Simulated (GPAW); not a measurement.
Two runs on BP (P6_3mc).

Symmetry: P6_3mc, No. 186, hexagonal system. Conventional cell: a = 3.188 Å, b = 3.188 Å, c = 5.290 Å, α = 90.00°, β = 90.00°, γ = 120.00°. B has 4 P at 1.96 to 1.98 Å nearest. Nearest to P lie 4 B at 1.96 to 1.98 Å. Farther neighbours are not listed.

```xyz
4
Lattice="3.1883 0.0000 0.0000 -1.5942 2.7612 0.0000 0.0000 0.0000 5.2901" Properties=species:S:1:pos:R:3 pbc="T T T"
B     1.5942    0.9204    2.6472
B     0.0000    1.8408    0.0022
P     1.5942    0.9204    4.6267
P     0.0000    1.8408    1.9816
```

The cell and positions are those that the Materials Project relaxed with its own functionals (PBE, PBE+U or r2SCAN), kept fixed. This is not the form that BP usually takes at ambient conditions.

The first (GPAW, G0W0 on LDA, PAW, 3×3×2 mesh, 139 bands, screening to 120 eV, Godby-Needs plasmon pole) moved the gap on the mesh from 0.91 eV to 1.55 eV.

**Question.** What gap does the second give (GPAW, one-shot HSE06 on LDA, PAW, 3×3×2 mesh, static)?

1.87 eV, that is +0.32 eV from the first. A hybrid holds a fixed share of exchange, and no screening is computed.

The 3×3×2 mesh is coarse for this cell, which bears on the long-range parts of exchange and screening.

Measured cost of this study's runs, whether or not they are used above (GPAW, BP, 4 atoms, cutoff 600 eV), all on 4 MPI ranks of Arm Neoverse V1, shared host:

| run | level | k-mesh | bands | screening cutoff | frequencies | wall time |
| --- | --- | --- | --- | --- | --- | --- |
| SCF | LDA | 9×9×4 | – | – | – | 7.1 s |
| states at fixed density | LDA | 3×3×2 | 309 | – | – | 12 s |
| G0W0 | LDA | 3×3×2 | 139 | 120 eV | plasmon pole | 12 s |
| hybrid levels | HSE06 on LDA | 3×3×2 | – | – | – | 3 s |

Each time is that of one step. Some steps read the files of earlier runs, which need not all be listed here.

[Paths, hosts, dates, memory and timing lines, banners, echoed tables and standing remarks are left out of the program output.]

[Logs are printed without paths, hosts, clocks, repeated set-up lines and the standing remarks that a program may print on its own settings, such as how far it seeks lower states.]

[Runs of the session that timed out or met a known fault of the program may be left out.]

[Hosts, paths, dates, database ids (printed as entryN), source tags and the programs' standing remarks are cut or masked in the printed files.]
